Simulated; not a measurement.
# The vacancy V_O in Na3BrO (Pm-3m) at charge −1, part 2 of 2

Aim: the structure, spin and electronic states of V_O in Na3BrO (Pm-3m) with charge −1. The model is a cell of 60 host atoms with 1 O taken out.

Plane-wave PAW DFT, PBEsol; relaxation and single points of a defect supercell at fixed charge in a uniform background.

So far: Set-up; Geometry, PBEsol.

### Step 3. Levels and charges at this geometry

Level of this step: plane-wave PAW DFT, PBEsol; single point of a charged defect supercell on the structure relaxed with PBEsol.

Defect states can disperse in a cell of this size, so the energy is taken again at a 2×2×2 shifted mesh, on the relaxed structure. This run also reports how far each state near the gap is spread, and the spin density at the nuclei.

The sampling is now a 2×2×2 shifted mesh.

qm1_M1.point/input.yaml

```yaml
crystal:
  checkpoint: "../qm1_M1.relax.run"
  host: checkpoint
total_charge: -1
basis:
  ecutwfc: 420
  xc_grid: 2
hamiltonian:
  xc: pbesol
kpoints:
  mp_grid: { grid: [2, 2, 2], shift: [0.5, 0.5, 0.5] }
magnetization:
  spin_polarized: true
  initial_magnetization: 1
  spin_locking: { lock_magnetization: hard }
scf:
  occupations: { method: fermi_dirac, width: 0.01 }
  max_iter: 60
output:
  forces: true
  eigenvalues: true
  charged_corrections:
    epsilon: 3.26
    static_epsilon: 9.4
    defect_position: [0.666667, 0.416667, 0.75]
  eigenstates: { localisation: true }
  populations: true
  efg: {}
checkpoint:
  read: "../qm1_M1.relax.run"
  write: "../qm1_M1.point.run"
  compress: false
  write_wavefunctions: false
  write_every: 100000
```

Started as:

```sh
$ dft run input.yaml --threads 4 --pin off --max-ram 14131MiB --backend cpu --events-out ev --progress --plain --runs-dir out
```

Numbers of over 12 decimals in the logs are rounded to 6 here.

What it wrote:

```text
[...]
crystal.checkpoint: the structure is that of <dir>, a `relax` run, at its step 4: its result, under pbesol at a charge of -1 e; 59 atoms read, 0 with a starting moment; crystal.structure_sha256 for this input is
[...]
Crystal: 59 atoms, lattice volume = 1124.429 Å³
Basis set: ecut = 420 eV, 22007 PW (Γ), exchange–correlation on 144×180×128 points (8 copies of the dense FFT grid, shifted against one another)
Bands: 297, of which v1, the nominal top of the filled ones, is band 238 counted from 1 (237 counted from 0)
Symmetry: 1 space group operations
[...]
k-points: 4 of 8 (time reversal used)
[...]
Stability of the state it starts from, as read at its close in the collinear treatment: not read negative (Ritz values of 1 − χ₀K, real part plus size of imaginary part, from 1.1 to 1.6, by its mixing steps under no symmetry); [...]
Starting moments: Σ|m| = 1 μB on 59 of 59 sites; this step starts from the density that it was given
[...]
iter 1 solved again at ethr=1.29e-6 eV; its pass at ethr=3.10e-3 eV (dr2=6.10e-3 eV) is discarded
[...]
SCF iter   9: F=-92182.299744 eV  HF=-92182.299744 eV  |F-HF|=1.46e-10  |Δ(HF+E_count)|=   3.68e-9  Δρ=1.91e-7 (↑1.74e-7 ↓1.91e-7)  dr2=1.79e-9  dr2_m=1.54e-10  M=1.000 μB ∫|m|=1.014 μB  ethr=3.58e-12  ⟨swp⟩=3.0  Hψ=4319  notcnv=0
SCF 1 converged in 9 iterations: F = -92182.299744 eV  dr2 = 1.79e-9
[...]
SCF converged after 9 iterations
[...]
Magnetization: 1.0000 μB (238.0000 up, 237.0000 down)
Absolute magnetization: 1.0154 μB (∫|ρ↑−ρ↓|, with the PAW one-centre terms)
[...]
Per-site moments (μB) at R_I (Å): [(0.00263618, 0.935964), (0.00274807, 0.933966), (0.00188476, 0.931926), [... 56 left out ...]
Free energy (F): -92182.299744 eV
[...]
Internal energy: -92182.299744 eV  (E = F + TS)
E sigma→0 (E₀):  -92182.299744 eV
Fermi energy:    6.297690 (↑ 6.513182, ↓ 5.713233) eV
[...]
--- Forces (eV/Å), atoms counted from 1 ---
  atom   1  Na     0.00467104     0.00400258    -0.00949678
  atom   2  Na    -0.00290183     0.00388058    -0.00765378
  [... 6 atoms left out ...]
  atom   9  Na     0.00002177    -0.01989256     0.00919758
  [... 1 atom left out ...]
  atom  11  Br     0.00386121    -0.00854889    -0.00792832
  [... 6 atoms left out ...]
  atom  18  Na     0.01269905    -0.00288100     0.00098625
  [... 1 atom left out ...]
  atom  20  Na    -0.00096071     0.01094252     0.02230674
  [... 3 atoms left out ...]
  atom  24  Na     0.00095031     0.01817712    -0.01177897
  [... 16 atoms left out ...]
  atom  41  Br     0.02100999     0.02439862    -0.01230392
  [... 4 atoms left out ...]
  atom  46  Na    -0.01370313    -0.00098090    -0.00022980
  [... 3 atoms left out ...]
  atom  50  Na     0.00312455    -0.00916223    -0.01669513
  [... 3 atoms left out ...]
  atom  54  Br    -0.00298895     0.00668202     0.00695060
  [... 1 atom left out ...]
  atom  56  Br     0.00977885    -0.00264858     0.01079556
  [... 3 atoms left out ...]
  max |Σ_I F_I| component: 4.89e-5 eV/Å
--- PAW observables at the nuclei: V_zz in 10²¹ V/m², potentials from the cell's mean, atoms counted from 1 ---
  [... 16 lines on atoms farther from the defect left out ...]
  atom   9  Na V_zz =    -3.150260   η = 0.0061   by run symmetry: allowed
            electrostatic potential = -976.146536 V   contact ρ = 5877.809535 e/Å³   contact ρ_s (e/Å³): all electrons +0.096952, valence +0.096269
  [... 2 lines on atoms farther from the defect left out ...]
  atom  11  Br V_zz =    +0.185383   η = 0.5263   by run symmetry: allowed
[...]
atom  18  Na V_zz =    -3.115606   η = 0.0028   by run symmetry: allowed
[...]
atom  20  Na V_zz =    -3.165395   η = 0.0040   by run symmetry: allowed
[...]
atom  24  Na V_zz =    -3.163276   η = 0.0047   by run symmetry: allowed
[...]
atom  41  Br V_zz =    -0.178701   η = 0.3942   by run symmetry: allowed
[...]
atom  46  Na V_zz =    -3.117514   η = 0.0026   by run symmetry: allowed
[...]
atom  50  Na V_zz =    -3.170228   η = 0.0055   by run symmetry: allowed
[...]
atom  54  Br V_zz =    +0.188935   η = 0.5327   by run symmetry: allowed
[...]
atom  56  Br V_zz =    +0.169127   η = 0.8688   by run symmetry: allowed
[...]
--- Charged-cell corrections in eV (Makov–Payne, q = -1.000 e, ε = 3.260 of the electrons, 9.400 with the ions) ---
[...]
E_corr1          = +0.589695  (monopole, q²α_M/2εL)
  F Makov-Payne    = n/a  (the rows are of the electrons' constant alone; dft place-levels tells what screens the charge)
[...]
--- Band table (eV; the first three rows and the last of 8) ---
[...]
[... further k-points left out ...]
--- Löwdin populations: 59 sites ---
  site symbol       q [e]    m [muB]
     0     Na      8.3611     0.0176
     1     Na      8.3615     0.0188
  [... 6 atoms left out ...]
     8     Na      8.5178     0.0160
  [... 1 atom left out ...]
    10     Br      7.5667     0.0099
  [... 6 atoms left out ...]
    17     Na      8.5119     0.0167
  [... 1 atom left out ...]
    19     Na      8.5219     0.0274
  [... 3 atoms left out ...]
    23     Na      8.5185     0.0161
  [... 16 atoms left out ...]
    40     Br      7.5667     0.0113
  [... 4 atoms left out ...]
    45     Na      8.5122     0.0167
  [... 3 atoms left out ...]
    49     Na      8.5220     0.0274
  [... 3 atoms left out ...]
    53     Br      7.5668     0.0099
  [... 1 atom left out ...]
    55     Br      7.5670     0.0112
  [... 3 atoms left out ...]
  spilling = 0.004742 (of n_electrons = 475.000000)
```

Run time: 3.6 min. Hardware: 4 threads of Arm Neoverse V1, shared host; peak memory 6.2 GiB.

Under PBEsol at a 2×2×2 shifted mesh the largest force component on this structure is 0.03 eV/Å.

From eigenstates.tsv, first k-point; energies on the run's zero. The participation number counts the atoms that a state is spread over, of 59; bands count from 0.

```csv
spin,band,energy (eV),occupation,participation,largest share on,share
down,231,3.338,1.00,10.6,O44,0.20
down,232,3.358,1.00,8.5,O44,0.21
down,233,3.363,1.00,9.5,O13,0.20
down,234,3.405,1.00,13.4,O44,0.12
down,235,3.418,1.00,9.1,O44,0.23
down,236,5.129,1.00,11.5,Na24,0.12
down,237,6.366,0.00,52.6,Na20,0.04
down,238,6.788,0.00,41.7,Na18,0.06
down,239,7.059,0.00,31.7,Na9,0.08
down,240,7.487,0.00,33.1,Na20,0.08
down,241,7.530,0.00,44.6,Na20,0.05
up,232,3.349,1.00,8.5,O44,0.21
up,233,3.355,1.00,9.3,O13,0.20
up,234,3.396,1.00,13.4,O44,0.13
up,235,3.409,1.00,9.2,O44,0.22
up,236,5.011,1.00,11.3,Na24,0.12
up,237,6.295,1.00,52.7,Na20,0.04
up,238,6.729,0.00,41.8,Na18,0.06
up,239,6.999,0.00,31.6,Na9,0.08
up,240,7.415,0.00,30.8,Na20,0.09
up,241,7.459,0.00,45.9,Na20,0.04
up,242,7.640,0.00,40.6,Na46,0.07
```

Löwdin populations of the atoms near the centre, and their excess over far atoms of the same element, which can also hold differences between inequivalent host sites (the log counts sites from 0):

```csv
atom,distance from the centre (Å),electrons,excess
Na24,2.33,8.518,0.158
Na9,2.34,8.518,0.157
Na50,2.36,8.522,0.161
Na46,2.36,8.512,0.152
Na18,2.37,8.512,0.151
Na20,2.37,8.522,0.161
Br54,3.96,7.567,0.014
Br41,3.97,7.567,0.014
```

The atoms' spheres hold 0.21 of the 1 μB, none over 0.01 μB.

Contact couplings A = (2/3) μ0 ge μB gN μN ρs / (2S h), for each element's most abundant magnetic isotope:

```csv
atom,isotope,distance from the centre (Å),contact spin density (e/Å³),A (MHz)
Br40,79Br,7.53,2.56,426.8
Br10,79Br,7.52,2.56,426.2
Br55,79Br,7.52,2.56,426.2
Br25,79Br,7.53,2.56,426.2
Br27,79Br,3.97,1.54,256.3
Br41,79Br,3.97,1.54,256.2
Br12,79Br,3.98,1.49,248.5
Br56,79Br,3.97,1.49,248.5
Br26,79Br,3.98,1.32,219.9
Br39,79Br,3.98,1.32,219.8
```

From the caveats of place-levels on the PBEsol run of this state at a 2×2×2 shifted mesh, each cut to its opening words:

- charge −1 (1 μB): it parts from the run at its places by a charge that spreads by about 4.3 Å along one vector (1.7 Å or more is wide), by its potential at epsilon 3.26, taken [...]
- charge −1 (1 μB): a band-filling correction moves a carrier to the host's band edge, which changes its energy by -0.950 eV
- charge −1 (1 μB): its alignment with the host at atomic sites is doubtful: the mean over the far sites moves by -0.1302 eV from their farther parts to their nearer, more than [...]
- charge −1 (1 μB): its moments are held at its close (magnetization.spin_locking), by a field of 0.001 eV a Bohr magneton, and its energy and levels are of the state that this [...]

### Step 4. Summary of results

```json
{
 "charge": "−1",
 "total moment": "1.00 μB, locked in the input",
 "energy gained in the first finished relaxation of this state as set up": "0.37 eV, from the randomly displaced start",
 "largest displacement from the ideal sites": "0.10 Å",
 "atoms nearest to the centre": "Na 2.33, Na 2.34, Na 2.36, Na 2.36, Na 2.37, Na 2.37 Å",
 "states at the filling edge": "highest filled above lowest empty"
}
```

What this shows: At charge −1 the cell relaxes by 0.37 eV from its start (a figure that depends in part on that start) in its first finished relaxation; after the last one (PBEsol) atoms stand up to 0.10 Å from the ideal sites. place-levels (PBEsol) holds charge −1 at 1 μB, and puts (0/−1) at 1.98 eV (with band filling) above the valence top, with a gap of 1.94 eV. The energy fell by 0.374 eV from the randomly displaced start; against the sites as typed, Na20 ends farthest off, by 0.10 Å, once the mean shift is taken out. Against a neutral run at the same places, place-levels reads the difference in charge as wide (4.28 Å where it is widest against the cell, wide from 1.67 Å); the carrier so read can be that of either run. Under PBEsol at a 2×2×2 shifted mesh, the highest filled level lies above the lowest empty one, over k-points or spin channels, under a smearing of 0.01 eV. Under PBEsol at a 2×2×2 shifted mesh, the place-levels run that reads this state adds a band-filling term of -0.95 eV, which it does where it finds carriers beyond a band edge of the host. Under PBEsol the spin or a carrier reads as spread out; as far as it is, those hyperfine couplings shrink as the cell grows and aren't those of a centre alone. Keep in mind: PBEsol makes the gap too small and tends to spread out bound carriers.

[Logs are printed without paths, hosts, clocks, repeated set-up lines and the standing remarks that a program may print on its own settings, such as how far it seeks lower states.]

[Hosts, paths, dates, database ids (printed as entryN), source tags and the programs' standing remarks are cut or masked in the printed files.]

[A defect's name tells the site on which it was built; relaxed atoms can leave that site.]

[For some hosts the program warned that the k-mesh of the response run may be too coarse for force constants and the static dielectric constant; such warnings are not shown here.]
